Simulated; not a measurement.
Related calculations, starting from KCdCO3F (P-6m2).

```yaml
crystal:
  lattice:
    - [5.13240, 0.00000, 0.00000]
    - [-2.56620, 4.44479, 0.00000]
    - [0.00000, 0.00000, 4.43240]
  atoms:
    - { symbol: K, position: [0.00000, 0.00000, 0.00000] }
    - { symbol: Cd, position: [0.66667, 0.33333, 0.50000] }
    - { symbol: C, position: [0.33333, 0.66667, 0.50000] }
    - { symbol: O, position: [0.18790, 0.37579, 0.50000] }
    - { symbol: O, position: [0.18790, 0.81210, 0.50000] }
    - { symbol: O, position: [0.62421, 0.81210, 0.50000] }
    - { symbol: F, position: [0.66667, 0.33333, 0.00000] }
```

Geometry: measured cell, ions relaxed with PBE. The runs that relaxed it are not among those shown.

Gaps on one mesh (6×6×6 mesh, 421 empty bands, screening to 150 eV, PAW set soft_1 files) as the start is changed. Program: an electronic-structure code.

```
          run  U (eV)  start gap (eV)  G0W0 gap (eV)
          PBE       0           1.834          3.865
PBE+U(Cd-d,6)       6           1.838          3.926
PBE+U(Cd-d,8)       8           1.839          3.942
```

**Question.** Fit the last column against U by a straight line and predict the withheld run, PBE+U(Cd-d,3) (U = 3). How good is the prediction?

Least squares: the means are x = 4.667 and y = 3.911 eV; Σ(x − x̄)(y − ȳ) = 0.3371 and Σ(x − x̄)² = 34.67, so the slope is 0.009725.

G0W0: 3.866 +0.00972 x eV, with an r.m.s. residual of 0.001 eV. It predicts 3.895 eV; the run gave 3.899 eV, a miss of +0.004 eV, 5 % of the range of the series. The prediction is good.

The slopes are 0.001 (start) and 0.010 (G0W0) eV per unit.

Limits: not at the basis limit; d shell near the gap, gap tends to lie low; no spin-orbit coupling.

Measured cost of this study's runs, whether or not they are used above (G0W0, KCdCO3F, 7 atoms, k-mesh 6×6×6, cutoff 420 eV, 421 empty bands, screening cutoff 150 eV, contour deformation), all on 1 × NVIDIA H100 80GB HBM3 (shared by up to 6 runs) with 2 threads of AMD EPYC 7R13 (Zen 3), shared host:

| level | runs | wall time |
| --- | --- | --- |
| PBE | 1 | 2 min |
| PBE+U | 3 | 1.7 to 2.3 min each |

[Paths, hosts, dates, memory and timing lines, banners, echoed tables and standing remarks are left out of the program output.]

[Logs are printed without paths, hosts, clocks, repeated set-up lines and the standing remarks that a program may print on its own settings, such as how far it seeks lower states.]

[Runs of the session that timed out or met a known fault of the program may be left out.]

[Cells called generated may have been cut or substituted from an entry of the Crystallography Open Database or the Materials Project.]

[Hosts, paths, dates, database ids (printed as entryN), source tags and the programs' standing remarks are cut or masked in the printed files.]
